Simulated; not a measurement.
## BaSrYNbO6 (F-43m): band gap by G0W0 on PBE

Wanted: the fundamental gap of BaSrYNbO6 (F-43m) with a many-body correction, and what it costs.

Method: PBE, then G0W0 on it, plane waves, PAW.

### Step 1. Starting point

It takes space group F-43m (No. 216, cubic). The conventional cell has a = 8.505 Å, b = 8.505 Å, c = 8.505 Å, α = 90.00°, β = 90.00°, γ = 90.00°. Nearest to Ba lie 12 O at 3.01 Å. Nearest to Sr lie 12 O at 3.01 Å. Nearest to Y lie 6 O at 2.24 Å. Nb has 6 O at 2.02 Å nearest. Nearest to O lie 1 Nb at 2.02 Å and 1 Y at 2.24 Å and 2 Ba at 3.01 Å and 2 Sr at 3.01 Å. Farther neighbours and most contacts between anions are not listed.

The cell and positions are those that the Materials Project relaxed with its own functionals (PBE, PBE+U or r2SCAN), kept fixed. At the settings of the band run the largest force is still 0.29 eV/Å. Spin-orbit coupling is left out unless a step names it.

### Step 2. Bands along the symmetry lines

Levels along a band path, at the cheap level, show where the edges lie and whether the meshes to come will hold them.

This step: DFT, PBE, plane waves, PAW; PAW set soft_1.

Input file input.yaml:

```yaml
crystal:
  lattice:
    - [0.0, 4.25246443, 4.25246443]
    - [4.25246443, 0.0, 4.25246443]
    - [4.25246443, 4.25246443, 0.0]
  atoms:
    - { symbol: Ba, position: [0.25, 0.25, 0.25] }
    - { symbol: Sr, position: [0.75, 0.75, 0.75] }
    - { symbol: "Y", position: [0.5, 0.5, 0.5] }
    - { symbol: Nb, position: [0.0, 0.0, 0.0] }
    - { symbol: O, position: [0.76289763, 0.23710237, 0.23710237] }
    - { symbol: O, position: [0.23710237, 0.76289763, 0.76289763] }
    - { symbol: O, position: [0.76289763, 0.76289763, 0.23710237] }
    - { symbol: O, position: [0.23710237, 0.23710237, 0.76289763] }
    - { symbol: O, position: [0.23710237, 0.76289763, 0.23710237] }
    - { symbol: O, position: [0.76289763, 0.23710237, 0.76289763] }
kpoints:
  mp_grid: { grid: [6, 6, 6] }
  band_path:
    path:
      - [[0.0, 0.0, 0.0], [-0.5, -0.5, 0.0], [-0.375, -0.375, 0.25]]
      - [[-0.375, 0.0, 0.375], [0.0, 0.0, 0.0], [0.0, 0.0, 0.5], [-0.5, -0.25, 0.25], [-0.5, -0.5, 0.0]]
    npoints: 10
hamiltonian:
  xc: pbe
  pseudopotentials: { kind: paw, paw: { folder: soft_1 } }
scf:
  occupations: { method: fermi_dirac, width: 0.02 }
  n_extra_bands: 7
output:
  eigenvalues: true
  forces: true
  stress: true
  write_density: true
  write_potential: true
  elf: true
  volumetric_format: npy
```

Started as:

```sh
dft run input.yaml --threads 2 --pin off --max-ram 92160MiB --backend cuda --events-out ev --progress --plain --runs-dir out --devices 1 --max-vram 13GiB
```

Numbers of over 12 decimals in the logs are rounded to 6 here.

The log of the run:

```text
scf.n_extra_bands = 7 over 40 filled bands (N_el = 80.0): the run solves 47 bands
GPUs: using 1 of 1 available (devices: 1).
Engine: dft, x86_64-unknown-linux-gnu
Pseudopotentials: kind: paw
Pseudopotential: Ba, paw, valence charge 10, recommended cutoff 420 eV (normal), soft_1/Ba.paw
Pseudopotential: Sr, paw, valence charge 10, recommended cutoff 420 eV (normal), soft_1/Sr.paw
Pseudopotential: Y, paw, valence charge 11, recommended cutoff 420 eV (normal), soft_1/Y.paw
Pseudopotential: Nb, paw, valence charge 13, recommended cutoff 420 eV (normal), soft_1/Nb.paw
Pseudopotential: O, paw, valence charge 6, recommended cutoff 420 eV (normal), soft_1/O.paw
Functional definition: PBE
  parameter kappa = 0.804
  parameter beta = 0.066725
  exchange = pbe_x(kappa = kappa, mu = beta*pi^2/3)
  correlation = pbe_c(beta = beta)
device memory: the entry about to start is reckoned to put 3.2 GiB on a device that reports 54.5 GiB free (of which the cap on the GPU budget leaves the run 13.0 GiB)
GPU FFT provider: cuFFT
GPU libraries: cuBLAS 13.8.2, cuFFT 12.4.0, cuSOLVER 12.3.4
Crystal: 10 atoms, lattice volume = 153.798 Å³
Basis set: ecut = 420 eV, 2975 PW (Γ), exchange–correlation on 90×90×90 points (8 copies of the dense FFT grid, shifted against one another)
Bands: 47, of which v1, the nominal top of the filled ones, is band 40 counted from 1 (39 counted from 0)
Symmetry: 24 space group operations
Space group: F-43m (ITA 216), of the structure as read, at distance tolerance 5.4e-5 Å
k-points: 16 of 216 (time reversal used)
Non-local potential: Ba, projectors of the file, l = 0: 3, l = 1: 2, l = 2: 2, l = 3: 2
Non-local potential: Sr, projectors of the file, l = 0: 3, l = 1: 2, l = 2: 2
Non-local potential: Y, projectors of the file, l = 0: 3, l = 1: 2, l = 2: 2, l = 3: 1
Non-local potential: Nb, projectors of the file, l = 0: 3, l = 1: 2, l = 2: 2, l = 3: 1
Non-local potential: O, projectors of the file, l = 0: 2, l = 1: 2, l = 2: 1
PAW form: soft (Blöchl's): semilocal exchange-correlation on the pseudo side does not see the compensation charge
PAW one-centre angular grid: Ba, 194 points (default); XC on 64 Gauss nodes
PAW one-centre angular grid: Sr, 110 points (default); XC on 64 Gauss nodes
PAW one-centre angular grid: Y, 590 points (default); XC on 64 Gauss nodes
PAW one-centre angular grid: Nb, 590 points (default); XC on 64 Gauss nodes
PAW one-centre angular grid: O, 110 points (default); XC on 64 Gauss nodes
Initial density: superposition of atomic densities (chi_scale 0.1, normalization cell, long waves kept (reshape's long-wave potential 0.00 eV rms))
Initial wavefunctions: pseudopotential atomic-orbital guess
GPU buffer pool allocated for 91125 grid points (all kernels)
GPU transforms: local potential and band sums: pruned to the plane-wave sphere, on 45×45×45
Functional: x = pbe(κ = 0.804, μ = 0.219515), c = pbe(β = 0.066725)
SCF iter   1: F=—  HF=-21318.184516 eV  |F-HF|=—  |Δ(HF+E_count)|=         —  Δρ=6.18e-2  dr2=1.22e1  ethr=3.10e-3  ⟨swp⟩=13.4  Hψ=4242  notcnv=0
preconditioner: auto → Resta (q_TF=auto, 2.447 Å⁻¹)  ε∞=4.2  [insulator: Δε(μ)=3.303 eV  Ē_g=13.497 eV  σ=0.020 eV  W_gap=1.00  n_scr=26 (ndim 8)  ℏωp=24.3 eV  f_vac=0.000  D(μ)=0.00/eV (n_scr^D=0)  ε∞_Penn≈4.2]
SCF iter   2: F=—  HF=-21315.498713 eV  |F-HF|=—  |Δ(HF+E_count)|=    2.69e0  Δρ=2.80e-2  dr2=1.35e0  ethr=3.10e-3  ⟨swp⟩=4.3  Hψ=1789  notcnv=0  defer=27
SCF iter   3: F=—  HF=-21315.367880 eV  |F-HF|=—  |Δ(HF+E_count)|=   1.31e-1  Δρ=9.69e-3  dr2=1.42e-1  ethr=1.69e-3  ⟨swp⟩=3.8  Hψ=1256  notcnv=0  defer=27
SCF iter   4: F=—  HF=-21315.395980 eV  |F-HF|=—  |Δ(HF+E_count)|=   2.81e-2  Δρ=2.54e-3  dr2=1.56e-2  ethr=1.78e-4  ⟨swp⟩=3.4  Hψ=1863  notcnv=0  defer=27
SCF iter   5: F=—  HF=-21315.398401 eV  |F-HF|=—  |Δ(HF+E_count)|=   2.42e-3  Δρ=1.46e-3  dr2=6.08e-3  ethr=1.95e-5  ⟨swp⟩=4.2  Hψ=1581  notcnv=0  defer=27
SCF iter   6: F=—  HF=-21315.397573 eV  |F-HF|=—  |Δ(HF+E_count)|=   8.28e-4  Δρ=8.77e-4  dr2=1.00e-3  ethr=7.60e-6  ⟨swp⟩=2.1  Hψ=1084  notcnv=0  defer=27
SCF iter   7: F=—  HF=-21315.397411 eV  |F-HF|=—  |Δ(HF+E_count)|=   1.63e-4  Δρ=1.90e-4  dr2=1.24e-4  ethr=1.26e-6  ⟨swp⟩=2.0  Hψ=1096  notcnv=0  defer=27
SCF iter   8: F=—  HF=-21315.397419 eV  |F-HF|=—  |Δ(HF+E_count)|=   8.63e-6  Δρ=3.02e-5  dr2=2.41e-6  ethr=1.55e-7  ⟨swp⟩=2.4  Hψ=1230  notcnv=0  defer=27
SCF iter   9: F=—  HF=-21315.397457 eV  |F-HF|=—  |Δ(HF+E_count)|=   3.77e-5  Δρ=6.08e-6  dr2=8.78e-8  ethr=1.25e-10  ⟨swp⟩=20.5  Hψ=7908  notcnv=0
SCF iter  10: F=-21315.397457 eV  HF=-21315.397457 eV  |F-HF|=4.00e-11  |Δ(HF+E_count)|=   1.93e-8  Δρ=1.05e-6  dr2=2.31e-9  ethr=1.10e-10  ⟨swp⟩=7.4  Hψ=5358  notcnv=0
SCF 1 converged in 10 iterations: F = -21315.397457 eV  dr2 = 2.31e-9
  greatest PAW one-centre occupation: 0.999 electrons in one spin orbital (limit 2), on the Nb atom at site 3 (counted from 0), in its partial waves of l = 0
device memory: the entry about to start is reckoned to put 2.5 GiB on a device that reports 51.0 GiB free (of which the cap on the GPU budget leaves the run 13.0 GiB)
NSCF: frozen V_eff on 62 k-points
SCF converged after 10 iterations
Free energy (F): -21315.397457 eV
Harris-Foulkes:  -21315.397457 eV  (|F-HF|=4.00e-11)
Internal energy: -21315.397457 eV  (E = F + TS)
E sigma→0 (E₀):  -21315.397457 eV
Fermi energy:    10.138026 eV
--- Per-component energies (eV) ---
  E_band       = -329.937928
  E_kinetic    = 2091.755168
  E_local      = -4529.113509  (includes V_loc(G=0)·N_el)
  E_nonlocal   = 752.239818
  E_hartree    = 1547.061387
  E_xc         = -1153.117364
  E_vxc        = -1245.108880  (∫ρ·V_xc dr)
  E_paw        = -14754.911451  (= ΣΔE_a)
  E_vpaw       = -493.838345  (= ΣTr[D̂ρ^β])
  E_aug_tail   = 0.004561  (compensation charges beyond the density's cutoff)
  E_ewald      = -5269.316067
  E_smearing   = -0.000000  (= −TS)
  E_closure    = 0.000000  (closes the sum)
  Σ components = -21315.397457   (vs F -21315.397457, Δ=0.00e0)
--- Forces (eV/Å), atoms counted from 1 ---
  atom   1  Ba    -0.00000000     0.00000000     0.00000000
  atom   2  Sr     0.00000000    -0.00000000     0.00000000
  atom   3  Y      0.00000000    -0.00000000     0.00000000
  atom   4  Nb     0.00000000    -0.00000000     0.00000000
  atom   5  O     -0.28671410    -0.00000000    -0.00000000
  atom   6  O      0.28671410     0.00000000     0.00000000
  atom   7  O     -0.00000000     0.00000000     0.28671410
  atom   8  O      0.00000000    -0.00000000    -0.28671410
  atom   9  O      0.00000000    -0.28671410    -0.00000000
  atom  10  O     -0.00000000     0.28671410     0.00000000
  max |Σ_I F_I| component: 1.67e-16 eV/Å
--- Stress (GPa, compression-positive) ---
       -2.658356       0.000000      -0.000000
        0.000000      -2.658356       0.000000
       -0.000000       0.000000      -2.658356
  P = ⅓ Tr σ = -2.6584 GPa (-26.584 kbar)
--- Band table (eV; the first three rows and the last of 16) ---
  k-point 0: bands = [... 36 lower, 8.3551, 8.6600, 8.6600, 8.6600, 11.6177, 11.6177, 11.6177, 13.2994, ... 3 higher]
  k-point 1: bands = [... 36 lower, 8.1776, 8.5254, 8.5254, 8.5958, 11.8083, 11.8517, 11.8517, 13.6627, ... 3 higher]
  k-point 2: bands = [... 36 lower, 7.9071, 8.2549, 8.2549, 8.4327, 12.2264, 12.2714, 12.2714, 14.3527, ... 3 higher]
  k-point 15: bands = [... 36 lower, 7.8963, 7.9273, 8.0619, 8.4477, 12.0496, 12.6776, 12.9472, 14.9647, ... 3 higher]
```

It took 15 s on 1 × NVIDIA H100 80GB HBM3 (shared by 6 runs) with 2 threads of AMD EPYC 7R13 (Zen 3), shared host; peak memory 1.1 GiB.

In the SCF lines HF is the Harris–Foulkes energy and dr2 the Hartree energy of the density residual, in eV; the loop may stop once dr2 is under the threshold and the program's other checks hold. Hψ counts applications of the Hamiltonian.

Numbers from this step:

- pressure: -2.658 GPa
- filled bands: 40
- gap: 2.958 eV
- valence top at: Γ
- conduction bottom at: Γ
- least direct gap: 2.958 eV

The gap is direct, at Γ.

The electronic bands at the labelled points (eV, zero at the top of the highest nominally filled band):

| point | band 37 | band 38 | band 39 | band 40 | band 41 | band 42 | band 43 | band 44 |
| --- | --- | --- | --- | --- | --- | --- | --- | --- |
| Γ | -0.30 | 0.00 | 0.00 | 0.00 | 2.96 | 2.96 | 2.96 | 4.64 |
| halfway | -0.47 | -0.39 | -0.39 | -0.03 | 2.98 | 3.75 | 3.75 | 5.38 |
| X | -0.81 | -0.47 | -0.47 | -0.05 | 3.01 | 4.29 | 4.29 | 6.08 |
| halfway | -0.80 | -0.61 | -0.57 | -0.09 | 3.13 | 4.24 | 4.25 | 6.14 |
| U | -0.88 | -0.78 | -0.76 | -0.21 | 3.41 | 4.11 | 4.16 | 6.16 |
| jump to K | -0.88 | -0.78 | -0.76 | -0.21 | 3.41 | 4.11 | 4.16 | 6.16 |
| halfway | -0.49 | -0.43 | -0.34 | -0.20 | 3.42 | 3.53 | 3.67 | 5.53 |
| Γ | -0.30 | 0.00 | 0.00 | 0.00 | 2.96 | 2.96 | 2.96 | 4.64 |
| halfway | -0.64 | -0.27 | -0.27 | -0.14 | 3.35 | 3.40 | 3.40 | 5.33 |
| L | -0.63 | -0.55 | -0.55 | -0.36 | 3.80 | 3.83 | 3.83 | 5.76 |
| halfway | -0.87 | -0.80 | -0.47 | -0.40 | 3.76 | 3.78 | 4.07 | 6.00 |
| W | -0.69 | -0.69 | -0.46 | -0.40 | 3.72 | 3.73 | 4.29 | 6.42 |
| halfway | -0.80 | -0.78 | -0.55 | -0.14 | 3.24 | 4.13 | 4.29 | 6.21 |
| X | -0.81 | -0.47 | -0.47 | -0.05 | 3.01 | 4.29 | 4.29 | 6.08 |

Valence density in the ac plane of the conventional cell at fractional y = 0.000, with atoms of Y and Nb and O within 0.2 Å of it. It is the smooth field of the valence electrons, not physical close to the nuclei.

Ten even steps from '_' (0.0 e/Å³) to '@' (7.7 e/Å³), each cell a mean:
```
**++....--##**::____::====--..__..==##++....--**
==::____..::::______..::--::______..::..____..--
..____________________________________________..
....__________________________________________..
**--__________________::--..________________..++
@@==..______________::**%%--________________::##
++::________________::##@@==________________..==
..__________________..----..__________________..
______________________....______________________
....________..________..::..__________________..
==--..____::==--..__::++++--..__..==--..____::--
--==..__..++@@**....==****++::..--@@%%--____--==
==--..__..==##++....--****++....--##**::____::==
--::______..::..____..--==::____..::::______..::
______________________....______________________
______________________......____________________
--..________________..++**--__________________::
%%--________________::##@@==..______________::**
@@==________________..==++::________________::##
--..__________________....__________________..--
..____________________________________________..
::..__________________......________..________..
++--..__..==--..____::--==--..____::==--..__::++
**++::..--@@%%--____--==--==..__..++@@**....==**
```
Columns run along a (8.5 Å), rows up along c (8.5 Å), edges of the conventional cell, whose origin can differ from the input's. Atoms in or near the plane, at fractional coordinates: Y at (0.50, 0.00), Y at (0.00, 0.50), Nb at (0.00, 0.00), Nb at (0.50, 0.50), O at (0.24, 0.00), O at (0.74, 0.50), O at (0.76, 0.00), O at (0.26, 0.50), O at (0.00, 0.24), O at (0.50, 0.74), O at (0.50, 0.26), O at (0.00, 0.76).

ELF in the ac plane of the conventional cell at fractional y = 0.000, with atoms of Y and Nb and O within 0.2 Å of it. It is the smooth field of the valence electrons, not physical close to the nuclei.

Ten even steps from '_' (0.01) to '@' (0.83), each cell a mean:
```
**%%++++@@##%%@@====@@%%%%@@##::%%@@##%%##--####
%%**::--%%@@@@%%--::##@@@@@@==..**@@@@@@**::==##
==--....==####++..__::====--..__--**##**::..::--
####==....::::..__..--==++==::....::::....::**##
%%@@##--________..++%%@@@@@@##--________..**@@%%
++%%%%==..______::##@@%%**@@%%==..______::##@@##
%%@@%%==________::##@@##**@@%%==________::**@@@@
%%##++..____..__..==%%@@@@@@**::____..__..--**%%
--::..__..====--....--++++==::..::====--..__..::
##**::..++%%%%##==..::++++==..::**%%%%##::..==##
@@@@**::##@@%%@@##--**%%%%%%====@@@@@@@@==--@@@@
**@@##--%%%%++%%##==%%**--%%++++@@****@@++==@@%%
%%@@##::%%@@##%%##--####**%%++++@@##%%@@====@@%%
@@@@==..**@@@@@@**::==##%%**::--%%@@@@%%--::##@@
==--..__--**##**::..::--==--....==####++..__::==
++==::....::::....::**######==....::::..__..--==
@@@@##--________..**@@%%%%@@##--________..++%%@@
**@@%%==..______::##@@##++%%%%==..______::##@@%%
**@@%%==________::**@@@@%%@@%%==________::##@@##
@@@@**::____..__..--**%%%%##++..____..__..==%%@@
++==::..::====--..__..::--::..__..====--....--++
++==..::**%%%%##::..==####**::..++%%%%##==..::++
%%%%====@@@@@@@@==--@@@@@@@@**::##@@%%@@##--**%%
--%%++++@@****@@++==@@%%**@@##--%%%%++%%##==%%**
```
Columns run along a (8.5 Å), rows up along c (8.5 Å), edges of the conventional cell, whose origin can differ from the input's. Atoms in or near the plane, at fractional coordinates: Y at (0.50, 0.00), Y at (0.00, 0.50), Nb at (0.00, 0.00), Nb at (0.50, 0.50), O at (0.24, 0.00), O at (0.74, 0.50), O at (0.76, 0.00), O at (0.26, 0.50), O at (0.00, 0.24), O at (0.50, 0.74), O at (0.50, 0.26), O at (0.00, 0.76).

(Part 1 of 2 ends here.)

[Paths, hosts, dates, memory and timing lines, banners, echoed tables and standing remarks are left out of the program output.]

[Logs are printed without paths, hosts, clocks, repeated set-up lines and the standing remarks that a program may print on its own settings, such as how far it seeks lower states.]

[Runs of the session that timed out or met a known fault of the program may be left out.]

[Cells called generated may have been cut or substituted from an entry of the Crystallography Open Database or the Materials Project.]

[Hosts, paths, dates, database ids (printed as entryN), source tags and the programs' standing remarks are cut or masked in the printed files.]
